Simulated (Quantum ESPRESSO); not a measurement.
**MgO (Periclase): potentials for phonons**

Wanted: the same phonon run on MgO (Periclase) at several levels.

Program: Quantum ESPRESSO 7.5. Level of theory: DFT LDA, scalar-relativistic, plane waves, PseudoDojo norm-conserving pseudopotentials. Results are calculated unless marked as measured.

Experimental background.

“Disentangling orbital and spin exchange interactions for Co2+ on a rocksalt lattice” (2018, arxiv:1807.05012) reports for MgO, rocksalt, by powder X-ray diffraction (polycrystalline end member, 300 K): lattice constant a (cubic cell parameter) 4.2118 ± 0.0001 Å [room-temperature value].

For MgO, rocksalt (wedged single crystal slab, 295 K), “Infrared Optical Properties of Ferropericlase (Mg1-xFexO): Experiment and Theory” (2007, arxiv:0704.2267) gives, by infrared reflectance, oscillator fit: ε∞ (high-frequency dielectric constant) 2.95 ± 0.1; infrared mode (TO phonon at Gamma (T1u)) 396.5 cm⁻¹.

Most raw output is cut from this account.

The database entry behind the starting cell differs from later determinations by our own check (about 0.1 % long), so it need not match the best structure at ambient conditions.

## Step 1: Set-up

Symmetry: Fm-3m, No. 225, cubic system. The conventional cell has a = 4.217 Å, b = 4.217 Å, c = 4.217 Å, α = 90.00°, β = 90.00°, γ = 90.00°. Mg has 6 O at 2.11 Å nearest. O has 6 Mg at 2.11 Å nearest. Farther neighbours and most contacts between anions are not listed.

## Step 2: A probe with smearing

A cheap run with smearing and empty bands tells whether the crystal has a gap, which decides between fixed occupations and smearing later on.

probe.in

```
&control
   calculation = 'scf'
   prefix = 'x'
   outdir = './tmp'
   pseudo_dir = './pseudo'
   tprnfor = .true.
   tstress = .true.
   verbosity = 'high'
/
&system
   ibrav = 2
   celldm(1) = 7.96897507
   nat = 2
   ntyp = 2
   ecutwfc = 84.0
   occupations = 'smearing'
   smearing = 'gaussian'
   degauss = 0.01
/
&electrons
   conv_thr = 1.0d-07
   mixing_beta = 0.7
   electron_maxstep = 100
/
ATOMIC_SPECIES
 Mg     24.3050  Mg.upf
 O      15.9990  O.upf
ATOMIC_POSITIONS crystal
 Mg     0.000000000   0.000000000   0.000000000
 O      0.500000000   0.500000000   0.500000000
K_POINTS automatic
 8 8 8 0 0 0
```

The run is started by

```console
$ OMP_NUM_THREADS=1 mpirun -n 4 pw.x -nk 4 -in probe.in > probe.out
```

The job ended after 3 s (4 MPI ranks of Arm Neoverse V1, shared host).

Numbers from this step:

```
volume per atom   : 9.374 Å³
pressure          : -6.528 GPa
gap on the k-mesh : 4.655 eV
```

A gap of 4.7 eV opens on this mesh, so the crystal is taken as an insulator; the start stands at -6.5 GPa.

## Step 3: Relaxing the cell and atoms

Frequencies change by per cents with a per cent of volume, so the structure is first brought to rest at this level of theory.

relax.in

```
&control
   calculation = 'vc-relax'
   prefix = 'x'
   outdir = './tmp'
   pseudo_dir = './pseudo'
   tprnfor = .true.
   tstress = .true.
   forc_conv_thr = 2.0d-05
   etot_conv_thr = 1.0d-07
   nstep = 40
/
&system
   ibrav = 2
   celldm(1) = 7.96897507
   nat = 2
   ntyp = 2
   ecutwfc = 84.0
   occupations = 'fixed'
   nbnd = 10
/
&electrons
   conv_thr = 1.0d-11
   mixing_beta = 0.7
   electron_maxstep = 100
/
&ions
/
&cell
   press_conv_thr = 0.2
/
ATOMIC_SPECIES
 Mg     24.3050  Mg.upf
 O      15.9990  O.upf
ATOMIC_POSITIONS crystal
 Mg     0.000000000   0.000000000   0.000000000
 O      0.500000000   0.500000000   0.500000000
K_POINTS automatic
 10 10 10 0 0 0
```

The run is started by

```console
$ OMP_NUM_THREADS=1 mpirun -n 4 pw.x -nk 4 -in relax.in > relax.out
```

Run time: 19 s. Hardware: 4 MPI ranks.

The steps of the relaxation:

```tsv
step	energy less that of the first step (eV)	largest force (eV/Å)	pressure (GPa)	volume (Å³)
1	0.0000	0.0000	-6.49	18.75
2	-0.0151	0.0000	-1.26	18.13
3	-0.0157	0.0000	0.08	17.99
4	-0.0157	0.0000	0.00	18.00
5	-0.0157	0.0000	0.00	18.00
6	-0.0155	0.0000	-0.05	18.00
```

```tsv
conventional cell, symmetrised	before	after	change
a (Å)	4.217	4.160	-1.3 %
b (Å)	4.217	4.160	-1.3 %
c (Å)	4.217	4.160	-1.3 %
volume (Å³/atom)	9.37	9.00	-4.0 %
```

Final coordinates:

```
Mg O
1.0
    -2.08009    0.00000    2.08009
     0.00000    2.08009    2.08009
    -2.08009    2.08009    0.00000
Mg O
1 1
Direct
  0.00000 0.00000 0.00000
  0.50000 0.50000 0.50000
```

The last row of the table of steps is pw.x's closing run on a basis chosen anew for the final cell, so its energy can jump.

Numbers from this step:

```
volume per atom   : 9.000 Å³
pressure          : -0.04600 GPa
gap on the k-mesh : 5.063 eV
```

The volume changes by -4.0 % from the cell with which this run began.

## Step 4: Self-consistent run for the response

The response is built on this ground state, so it is converged far tighter than an energy would need. With a gap, occupations are fixed, which also allows the response to an electric field.

scf.in

```
&control
   calculation = 'scf'
   prefix = 'x'
   outdir = './tmp'
   pseudo_dir = './pseudo'
   tprnfor = .true.
   tstress = .true.
/
&system
   ibrav = 2
   celldm(1) = 7.86160508
   nat = 2
   ntyp = 2
   ecutwfc = 84.0
   occupations = 'fixed'
   nbnd = 10
/
&electrons
   conv_thr = 1.0d-12
   mixing_beta = 0.7
   electron_maxstep = 100
/
ATOMIC_SPECIES
 Mg     24.3050  Mg.upf
 O      15.9990  O.upf
ATOMIC_POSITIONS crystal
 Mg     0.000000000   0.000000000   0.000000000
 O      0.500000000   0.500000000   0.500000000
K_POINTS automatic
 12 12 12 0 0 0
```

The run is started by

```console
$ OMP_NUM_THREADS=1 mpirun -n 4 pw.x -nk 4 -in scf.in > scf.out
```

It took 7.3 s on 4 MPI ranks.

The cell stands at -0.046 GPa, close enough for phonons.

## Step 5: Linear response at Γ

At q = 0 one unit cell holds all displacements; symmetry groups them into irreducible representations that are solved one by one. The response to a field gives ε∞ and the Born charges, which polar modes need.

ph.in

```
phonons
&inputph
   prefix = 'x'
   outdir = './tmp'
   fildyn = 'g.dyn'
   tr2_ph = 1.0d-18
   epsil = .true.
/
0.000000000000 0.000000000000 0.000000000000
```

The run is started by

```console
$ OMP_NUM_THREADS=1 mpirun -n 4 ph.x -nk 4 -in ph.in > ph.out
```

Run time: 2.1 min. Hardware: 4 MPI ranks.

Read from the output:

```
miss of the charge sum rule                                       : 2.70e-4 e
largest acoustic frequency at the zone centre before the sum rule : 2.81 cm⁻¹
highest optical zone-centre mode (no LO-TO term)                  : 409.3 cm⁻¹
lowest optical zone-centre mode                                   : 409.3 cm⁻¹
mean high-frequency dielectric constant                           : 3.171
largest Born charge in size (third of the trace)                  : 1.972 e
```

Born charge (rows field, columns displacement), before the sum rule (e), principal values of the symmetric part by kind of site:

```tsv
atom	atoms with these values	low	middle	high	mean
Mg1	1	1.97	1.97	1.97	1.97
O2	1	-1.97	-1.97	-1.97	-1.97
```

In full for Mg1:

```
1.97 0.00 0.00
0.00 1.97 0.00
0.00 0.00 1.97
```

High-frequency dielectric tensor:

```
3.17 0.00 0.00
0.00 3.17 0.00
0.00 0.00 3.17
```

The acoustic modes at Γ come out as far as 2.8 cm⁻¹ from zero, where they should vanish, a small numerical error; the Born charges miss their sum rule by 2.7e-4 e, which is good.

## Step 6: Modes with the sum rule

A rigid shift of the crystal must cost nothing, but grids and finite bases break this; the acoustic sum rule is imposed before the matrix is diagonalised again. With Born charges the intensities follow, and the static dielectric tensor.

dynmat.in

```
&input
   fildyn = 'g.dyn'
   asr = 'simple'
   fileig = 'dynmat.eig'
   lperm = .true.
/
```

The run is started by

```console
$ dynmat.x -in dynmat.in > dynmat.out
```

Run time: 0.46 s. Hardware: 1 thread.

Numbers from this step:

```yaml
mean_static_dielectric_constant: 9.748
```

Unit eigenvectors of the mass-weighted matrix after the sum rule; no LO-TO term. The modes at Γ (shares of kinetic energy by element, %):

```tsv
mode	frequency (cm⁻¹)	symmetry	Mg %	O %
1	0.0	acoustic	60	40
2	0.0	acoustic	60	40
3	0.0	acoustic	60	40
4	409.3	T1u	40	60
5	409.3	T1u	40	60
6	409.3	T1u	40	60
```

Displacements in mode 5 (409.3 cm⁻¹), the largest set to 1:
```
Mg1  0.00  0.00 -0.66
O2   0.00  0.00  1.00
```

Degenerate modes summed, no LO-TO term. Infrared lines, with heights relative to the strongest:

```tsv
position (cm⁻¹)	lines merged	label	IR intensity, relative
409	3	T1u	100
```

Static dielectric tensor (ions relaxed, fixed cell):

```
9.75 0.00 0.00
0.00 9.75 0.00
0.00 0.00 9.75
```

The rule moves no optical mode by more than 0.1 cm⁻¹.

## Step 7: Modes along a direction of q (1 0 0)

A longitudinal polar mode sets up a macroscopic field that stiffens it; the term hangs on the direction from which q goes to zero.

dynmat.in

```
&input
   fildyn = 'g.dyn'
   asr = 'simple'
   fileig = 'dynmat.eig'
   q(1) = 1.0
   q(2) = 0.0
   q(3) = 0.0
/
```

The run is started by

```console
$ dynmat.x -in dynmat.in > dynmat.out
```

Elapsed: 0.46 s, on 1 thread.

Numbers from this step:

```
highest mode moved by the LO-TO term : 717.5 cm⁻¹
```

Zone-centre frequencies as printed; negative means imaginary. Modes:

```tsv
mode	frequency (cm⁻¹)
1	0
2	0
3	0
4	409.3
5	409.3
6	717.5
```

The field moves one mode, from 409 to 718 cm⁻¹; the others stay.

## Step 8: Relaxing the cell and atoms, LDA, JTH PAW

Each level has its own equilibrium cell, and frequencies belong to that cell.

The potential files change with the level, under the same file names as before.

This step: DFT LDA, scalar-relativistic, plane waves, JTH PAW pseudopotentials (Quantum ESPRESSO 7.5).

relax.in, as its differences from that of step 3:

```diff
@@ -13,6 +13,7 @@
    ibrav = 2
-   celldm(1) = 7.96897507
+   celldm(1) = 7.86160508
    nat = 2
    ntyp = 2
-   ecutwfc = 84.0
+   ecutwfc = 50.0
+   ecutrho = 250.0
    occupations = 'fixed'
```

The run is started by

```console
$ OMP_NUM_THREADS=1 mpirun -n 4 pw.x -nk 4 -in relax.in > relax.out
```

Elapsed: 6.4 s, on 4 MPI ranks; 25 s of CPU time.

Little changed from the start: no atom moved by 0.005 Å and no cell edge by 0.1 %.

Numbers from this step:

```yaml
volume_per_atom: 9.025 Å³
pressure: -0.001 GPa
gap_on_the_k_mesh: 5.002 eV
```

The volume changes by +0.3 % from the cell with which this run began.

## Step 9: Ground state, LDA, JTH PAW

scf.in, as its differences from that of step 4:

```diff
@@ -10,6 +10,7 @@
    ibrav = 2
-   celldm(1) = 7.86160508
+   celldm(1) = 7.86885873
    nat = 2
    ntyp = 2
-   ecutwfc = 84.0
+   ecutwfc = 50.0
+   ecutrho = 250.0
    occupations = 'fixed'
```

The run is started by

```console
$ OMP_NUM_THREADS=1 mpirun -n 4 pw.x -nk 4 -in scf.in > scf.out
```

Run time: 2.8 s. Hardware: 4 MPI ranks.

## Step 10: Linear response at Γ, LDA, JTH PAW

It starts from a fresh copy of the ground state of step 9.

ph.in is that of step 5.

The run is started by

```console
$ OMP_NUM_THREADS=1 mpirun -n 4 ph.x -nk 4 -in ph.in > ph.out
```

Elapsed: 42 s, on 4 MPI ranks.

Read from the output:

```yaml
miss_of_the_charge_sum_rule: 0.004330 e
largest_acoustic_frequency_at_the_zone_centre_before_the_sum_rule: -0.56 cm⁻¹
highest_optical_zone_centre_mode_no_lo_to_term: 413.1 cm⁻¹
lowest_optical_zone_centre_mode: 413.1 cm⁻¹
mean_high_frequency_dielectric_constant: 3.151
largest_born_charge_in_size_third_of_the_trace: 1.956 e
```

Born charge (rows field, columns displacement), before the sum rule (e), principal values of the symmetric part by kind of site:

```tsv
atom	atoms with these values	low	middle	high	mean
Mg1	1	1.95	1.95	1.95	1.95
O2	1	-1.96	-1.96	-1.96	-1.96
```

In full for O2:

```
-1.96  0.00  0.00
 0.00 -1.96  0.00
 0.00  0.00 -1.96
```

The acoustic modes at Γ come out as far as 0.6 cm⁻¹ from zero, where they should vanish, a small numerical error; the Born charges miss their sum rule by 0.0043 e, which is good.

## Step 11: Zone-centre analysis, LDA, JTH PAW

dynmat.in

```
&input
   fildyn = 'g.dyn'
   asr = 'simple'
   fileig = 'dynmat.eig'
   lperm = .true.
/
```

The run is started by

```console
$ dynmat.x -in dynmat.in > dynmat.out
```

The job ended after 0.45 s (1 thread).

Numbers from this step:

```
mean static dielectric constant : 9.473
```

Unit eigenvectors of the mass-weighted matrix after the sum rule; no LO-TO term. Modes at Γ, with each element's share of the kinetic energy:

```tsv
mode	frequency (cm⁻¹)	symmetry	Mg %	O %
1	0.0	acoustic	60	40
2	0.0	acoustic	60	40
3	0.0	acoustic	60	40
4	413.1	T1u	40	60
5	413.1	T1u	40	60
6	413.1	T1u	40	60
```

With LDA and JTH PAW the highest optical mode lies at 413 cm⁻¹, +0.9 % from the first level, in a cell 0.3 % larger.

## Step 12: The ladder

Simple sum rule. Levels:

```tsv
functional	potentials	ecutwfc (Ry)	k mesh	volume (Å³/atom)	pressure (GPa)	gap (eV)	optical mode 1 (cm⁻¹)	optical mode 2 (cm⁻¹)	optical mode 3 (cm⁻¹)	mean ε∞	CPU time (s)
LDA	PseudoDojo norm-conserving	84	12x12x12	9	-0.05	5.063	409.3	409.3	409.3	3.171	523
LDA	JTH PAW	50	12x12x12	9.025	0	5.002	413.1	413.1	413.1	3.151	178.1
```

## Step 13: Results

| Property | Result |
| --- | --- |
| space group after relaxation | Fm-3m |
| volume per atom | 9.00 Å³ |
| gap on the k-mesh | 5.06 eV |
| highest optical zone-centre mode (no LO-TO term) | 409.3 cm⁻¹ |
| highest mode moved by the LO-TO term | 717.5 cm⁻¹ |
| mean high-frequency dielectric constant | 3.17 |
| largest Born charge in size (third of the trace) | 1.97 e |
| mean static dielectric constant | 9.75 |
| imaginary optical modes at the zone centre, first level (no q mesh in this session) | none |
| highest listed optical mode, LDA with PseudoDojo NC | 409.3 cm⁻¹ |
| highest listed optical mode, LDA with JTH PAW | 413.1 cm⁻¹ |

Counted from their means, the levels span 0.3 % in volume and 0.9 % in the highest listed mode, with one functional throughout. Left out of this account: PBE+D3(BJ) with GBRV ultrasoft, since it is gradient-corrected and no frozen-mode check or second program bears its response out; PBE with PseudoDojo NC, since it is gradient-corrected and no frozen-mode check or second program bears its response out; PBEsol with PseudoDojo NC, since it is gradient-corrected and no frozen-mode check or second program bears its response out; Wu-Cohen GGA with GBRV ultrasoft, since it is gradient-corrected and no frozen-mode check or second program bears its response out; vdW-DF-cx with GBRV ultrasoft, since it is gradient-corrected and no frozen-mode check or second program bears its response out. What is said of the levels holds for those shown. At the LDA level the optical modes of MgO (Periclase) at the zone centre (no LO-TO term) lie at 409 cm⁻¹. Along the directions run, the highest mode that the macroscopic field moves lies at 718 cm⁻¹. Lattice motion raises the mean dielectric constant from 3.171 to 9.748. The Born charge of O is -1.972 e against a formal charge of -2, close to the ionic value. The Lyddane-Sachs-Teller relation holds: (ωLO/ωTO)² is 3.07 and ε₀/ε∞ is 3.07. These are harmonic frequencies at zero temperature: anharmonic shifts and linewidths and thermal expansion are left out.

Comparison with the measured values:

```
                                      quantity  measured  LDA PseudoDojo norm-conserving, Quantum ESPRESSO  LDA JTH, Quantum ESPRESSO
                        lattice constant a (Å)    4.2118                                    4.160 (-1.2 %)             4.164 (-1.1 %)
                       ε∞ (mean of the tensor)      2.95                                     3.17 (+7.5 %)              3.15 (+6.8 %)
infrared mode, TO phonon at Gamma (T1u) (cm⁻¹)     396.5                                      409 (+3.2 %)               413 (+4.2 %)
```

Measured values from arxiv:1807.05012 (2018) and arxiv:0704.2267 (2007).

**Verdict.** The lattice constant a is off by -1.2 % at LDA PseudoDojo norm-conserving, Quantum ESPRESSO: fair agreement. The ε∞ is off by +7.5 % at LDA PseudoDojo norm-conserving, Quantum ESPRESSO: fair agreement. The infrared mode is off by +3.2 % at LDA PseudoDojo norm-conserving, Quantum ESPRESSO: fair agreement. The grades are ours: good and fair within 0.7 and 1.5 % for the lattice constant a, 7 and 18 % for the ε∞ and 3 and 7 % for the infrared mode. Zero-point motion and thermal expansion (measured at up to 300 K) are not in the computed lattice constants and infrared mode.

[Host names and launcher messages were left out of these logs when they were recorded.]

[Logs are printed without paths, hosts, clocks, repeated set-up lines and the standing remarks that a program may print on its own settings, such as how far it seeks lower states.]

[Hosts, paths, dates, database ids (printed as entryN), source tags and the programs' standing remarks are cut or masked in the printed files.]
